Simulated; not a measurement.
# What goes wrong in a band-gap calculation: SrTiO3 (I4/mcm), part 2 of 2

How do typical input mistakes show in the output? The test case is SrTiO3 (I4/mcm).

DFT, PBE, plane waves, PAW.

So far. Step 2 (The sound run: PBE bands): The gap is direct, at Γ. The pressure of 5 GPa says that this functional would expand the cell; it is kept.

**6. Faulty input 4**

input.yaml reads:

```yaml
crystal:
  lattice:
    - [-5.2071402686, 5.2071402686, 7.3661523378]
    - [5.2071402686, -5.2071402686, 7.3661523378]
    - [5.2071402686, 5.2071402686, -7.3661523378]
  atoms:
    - { symbol: Sr, position: [0.75, 0.25, 0.5] }
    - { symbol: Sr, position: [0.25, 0.75, 0.5] }
    - { symbol: Ti, position: [0.0, 0.0, 0.0] }
    - { symbol: Ti, position: [0.5, 0.5, 0.0] }
    - { symbol: O, position: [0.25, 0.25, 0.0] }
    - { symbol: O, position: [0.75, 0.75, 0.0] }
    - { symbol: O, position: [0.7451, 0.2451, 0.9902] }
    - { symbol: O, position: [0.2451, 0.2549, 0.5] }
    - { symbol: O, position: [0.2549, 0.7549, 0.0098] }
    - { symbol: O, position: [0.7549, 0.7451, 0.5] }
kpoints:
  mp_grid: { grid: [2, 2, 2] }
hamiltonian:
  xc: pbe
scf:
  occupations: { method: fermi_dirac, width: 0.1 }
  n_extra_bands: 7
  max_iter: 50
output:
  eigenvalues: true
  forces: true
  stress: true
  write_density: true
  write_potential: true
  elf: true
  volumetric_format: npy
```

The run is started by

```
$ dft run input.yaml --threads 3 --pin off --max-ram 92160MiB --backend cuda --events-out ev --progress --plain --runs-dir out --devices 1 --max-vram 13GiB
```

Numbers of over 12 decimals in the logs are rounded to 6 here.

Log:

```text
scf.n_extra_bands = 7 over 40 filled bands (N_el = 80.0): the run solves 47 bands
GPUs: using 1 of 1 available (devices: 1).
Engine: dft, x86_64-unknown-linux-gnu
Pseudopotentials: kind: paw
Pseudopotential: Sr, paw, valence charge 10, recommended cutoff 420 eV (normal), Sr.paw
Pseudopotential: Ti, paw, valence charge 12, recommended cutoff 420 eV (normal), Ti.paw
Pseudopotential: O, paw, valence charge 6, recommended cutoff 420 eV (normal), O.paw
Functional definition: PBE
  parameter kappa = 0.804
  parameter beta = 0.066725
  exchange = pbe_x(kappa = kappa, mu = beta*pi^2/3)
  correlation = pbe_c(beta = beta)
concurrent solve slots: 2 of 3 are kept, ahead of what memory takes: no pass of the eigensolver takes more rounds on 2
device memory: the entry about to start is reckoned to put 4.7 GiB on a device that reports 25.1 GiB free (of which the cap on the GPU budget leaves the run 13.0 GiB)
GPU FFT provider: cuFFT
GPU libraries: cuBLAS 13.8.2, cuFFT 12.4.0, cuSOLVER 12.3.4
Crystal: 10 atoms, lattice volume = 798.913 Å³
Basis set: ecut = 420 eV, 15593 PW (Γ), exchange–correlation on 144×144×144 points (8 copies of the dense FFT grid, shifted against one another)
Bands: 47, of which v1, the nominal top of the filled ones, is band 40 counted from 1 (39 counted from 0)
Symmetry: 16 space group operations
Space group: I4/mcm (ITA 140), of the structure as read, at distance tolerance 9.3e-5 Å
k-points: 4 of 8
Non-local potential: Sr, projectors of the file, l = 0: 3, l = 1: 2, l = 2: 2
Non-local potential: Ti, projectors of the file, l = 0: 3, l = 1: 2, l = 2: 3, l = 3: 1
Non-local potential: O, projectors of the file, l = 0: 2, l = 1: 2, l = 2: 1
PAW form: soft (Blöchl's): semilocal exchange-correlation on the pseudo side does not see the compensation charge
PAW one-centre angular grid: Sr, 110 points (default); XC on 64 Gauss nodes
PAW one-centre angular grid: Ti, 590 points (default); XC on 64 Gauss nodes
PAW one-centre angular grid: O, 110 points (default); XC on 64 Gauss nodes
Initial density: superposition of atomic densities (neutral atoms: chi_scale 0, normalization atom), corrected by the library's trained network
Initial wavefunctions: pseudopotential atomic-orbital guess
GPU buffer pool allocated for 373248 grid points (all kernels)
GPU transforms: local potential and band sums: pruned to the plane-wave sphere, on 72×72×72
Functional: x = pbe(κ = 0.804, μ = 0.219515), c = pbe(β = 0.066725)
SCF iter   1: F=—  HF=-15458.236997 eV  |F-HF|=—  |Δ(HF+E_count)|=         —  Δρ=2.94e-2  dr2=1.69e1  ethr=1.77e-3  ⟨swp⟩=6.2  Hψ=688  notcnv=0
preconditioner: auto → LDOS  [insulator: Δε(μ)=0.244 eV  Ē_g=0.510 eV  σ=0.100 eV  W_gap=0.54  n_scr=64 (ndim 8)  ℏωp=7.9 eV  f_vac=0.359  D(μ)=42.42/eV (n_scr^D=410)  ε∞_Penn≈239.8  β→1.0]
SCF iter   2: F=—  HF=-15460.164332 eV  |F-HF|=—  |Δ(HF+E_count)|=    1.93e0  Δρ=1.36e-1  dr2=5.44e2  ethr=1.77e-3  ⟨swp⟩=16.5  Hψ=2081  notcnv=0  recentre
SCF iter   3: F=—  HF=-15456.900695 eV  |F-HF|=—  |Δ(HF+E_count)|=    3.26e0  Δρ=1.96e-2  dr2=1.16e1  ethr=1.77e-3  ⟨swp⟩=6.5  Hψ=895  notcnv=0
SCF iter   4: F=—  HF=-15456.861047 eV  |F-HF|=—  |Δ(HF+E_count)|=   3.96e-2  Δρ=1.91e-2  dr2=9.78e0  ethr=1.77e-3  ⟨swp⟩=1.0  Hψ=212  notcnv=0
SCF iter   5: F=—  HF=-15455.852781 eV  |F-HF|=—  |Δ(HF+E_count)|=    1.01e0  Δρ=1.72e-2  dr2=7.70e0  ethr=1.77e-3  ⟨swp⟩=1.0  Hψ=204  notcnv=0
SCF iter   6: F=—  HF=-15454.743047 eV  |F-HF|=—  |Δ(HF+E_count)|=    1.11e0  Δρ=1.34e-2  dr2=4.69e0  ethr=1.77e-3  ⟨swp⟩=2.0  Hψ=245  notcnv=0
SCF iter   7: F=—  HF=-15453.800090 eV  |F-HF|=—  |Δ(HF+E_count)|=   9.43e-1  Δρ=1.12e-2  dr2=2.81e0  ethr=1.77e-3  ⟨swp⟩=3.0  Hψ=303  notcnv=0
SCF iter   8: F=—  HF=-15453.547606 eV  |F-HF|=—  |Δ(HF+E_count)|=   2.52e-1  Δρ=8.52e-3  dr2=1.89e0  ethr=1.77e-3  ⟨swp⟩=1.2  Hψ=197  notcnv=0
SCF iter   9: F=—  HF=-15453.329245 eV  |F-HF|=—  |Δ(HF+E_count)|=   2.18e-1  Δρ=6.47e-3  dr2=1.20e0  ethr=1.77e-3  ⟨swp⟩=1.5  Hψ=194  notcnv=0
SCF iter  10: F=—  HF=-15453.229452 eV  |F-HF|=—  |Δ(HF+E_count)|=   9.98e-2  Δρ=5.30e-3  dr2=5.73e-1  ethr=1.50e-3  ⟨swp⟩=1.8  Hψ=218  notcnv=0
[...]
SCF iter  46: F=—  HF=-15453.231760 eV  |F-HF|=—  |Δ(HF+E_count)|=   4.19e-4  Δρ=4.94e-4  dr2=7.21e-4  ethr=3.17e-8  ⟨swp⟩=12.2  Hψ=345  notcnv=1  recentre
SCF iter  47: F=—  HF=-15453.231822 eV  |F-HF|=—  |Δ(HF+E_count)|=   6.14e-5  Δρ=5.72e-4  dr2=9.41e-4  ethr=3.17e-8  ⟨swp⟩=12.2  Hψ=303  notcnv=1
SCF iter  48: F=—  HF=-15453.231922 eV  |F-HF|=—  |Δ(HF+E_count)|=   1.01e-4  Δρ=6.13e-4  dr2=1.09e-3  ethr=3.17e-8  ⟨swp⟩=8.2  Hψ=723  notcnv=0
SCF iter  49: F=—  HF=-15453.231912 eV  |F-HF|=—  |Δ(HF+E_count)|=   1.07e-5  Δρ=6.74e-4  dr2=1.32e-3  ethr=3.17e-8  ⟨swp⟩=1.2  Hψ=453  notcnv=0
SCF iter  50: F=—  HF=-15453.231881 eV  |F-HF|=—  |Δ(HF+E_count)|=   3.09e-5  Δρ=6.84e-4  dr2=1.33e-3  ethr=3.17e-8  ⟨swp⟩=4.5  Hψ=510  notcnv=0
Error: did not converge after 50 iterations: dr2 = 1.33e-3 (threshold 1.00e-7), under the density mixer `msr1`, which `scf.mixing.algorithm: auto` chose by the deck's other keys (type `scf.mixing.algorithm: msr1` to keep it); the highest band holds charge, and too few bands can keep an SCF from converging: raise `scf.n_extra_bands` (try 54 bands in all); raise `scf.max_iter`, which need not help a stalled SCF, or adj [...]
```

The job ended after 23 s (1 × NVIDIA H100 80GB HBM3 (shared by 6 runs) with 3 threads of AMD EPYC 7R13 (Zen 3), shared host; peak memory 1 GiB).

Question: What is wrong here?

Residual by cycle:

cycle, log10 residual and a bar from the least value:
```
        1        1.2 ##############################
        5        0.9 ############################
       10       -0.2 ####################
       14        0.9 ############################
       19       -1.0 ###############
       23       -1.3 #############
       28       -1.9 #########
       32       -2.5 #####
       37       -2.5 #####
       41       -3.2 
       46       -3.1 
       50       -2.9 ##
```

No converged result was reached; the numbers in the log don't describe the system.

After 50 cycles the residual stands at 0.0013, against 0.0048 at cycle 26 and a least value of 2.5e-5. The cap of 50 cycles in the input ended the loop.

The program's message: “Error: did not converge after 50 iterations: dr2 = 1.33e-3 (threshold 1.00e-7), under the density mixer `msr1`, which `scf.mixing.algorithm: auto` chose by the deck's other keys (type `scf.mixing.algo …”

The fault: lattice typed in bohr. The numbers were read as ångström, so the cell is 1.89 times too long in every direction and the atoms are nearly free.

**7. Summary of results**

| Property | Result |
| --- | --- |
| sound run | gap 1.90 eV |
| cutoff far too low | converged, gap 0.47 eV |
| gap read off a coarse mesh, no band path | converged, gap 1.89 eV |
| gap read at the zone centre alone | converged, gap 0.56 eV |
| lattice typed in bohr | not converged |

In words: 3 of the 4 faulty inputs ran to the end and printed a gap: a normal exit is no proof of a sound input, and warnings, forces and pressure in the log are worth a look. One did no harm to the gap here: gap read off a coarse mesh, no band path.

[Paths, hosts, dates, memory and timing lines, banners, echoed tables and standing remarks are left out of the program output.]

[Logs are printed without paths, hosts, clocks, repeated set-up lines and the standing remarks that a program may print on its own settings, such as how far it seeks lower states.]

[Runs of the session that timed out or met a known fault of the program may be left out.]

[Cells called generated may have been cut or substituted from an entry of the Crystallography Open Database or the Materials Project.]

[Hosts, paths, dates, database ids (printed as entryN), source tags and the programs' standing remarks are cut or masked in the printed files.]
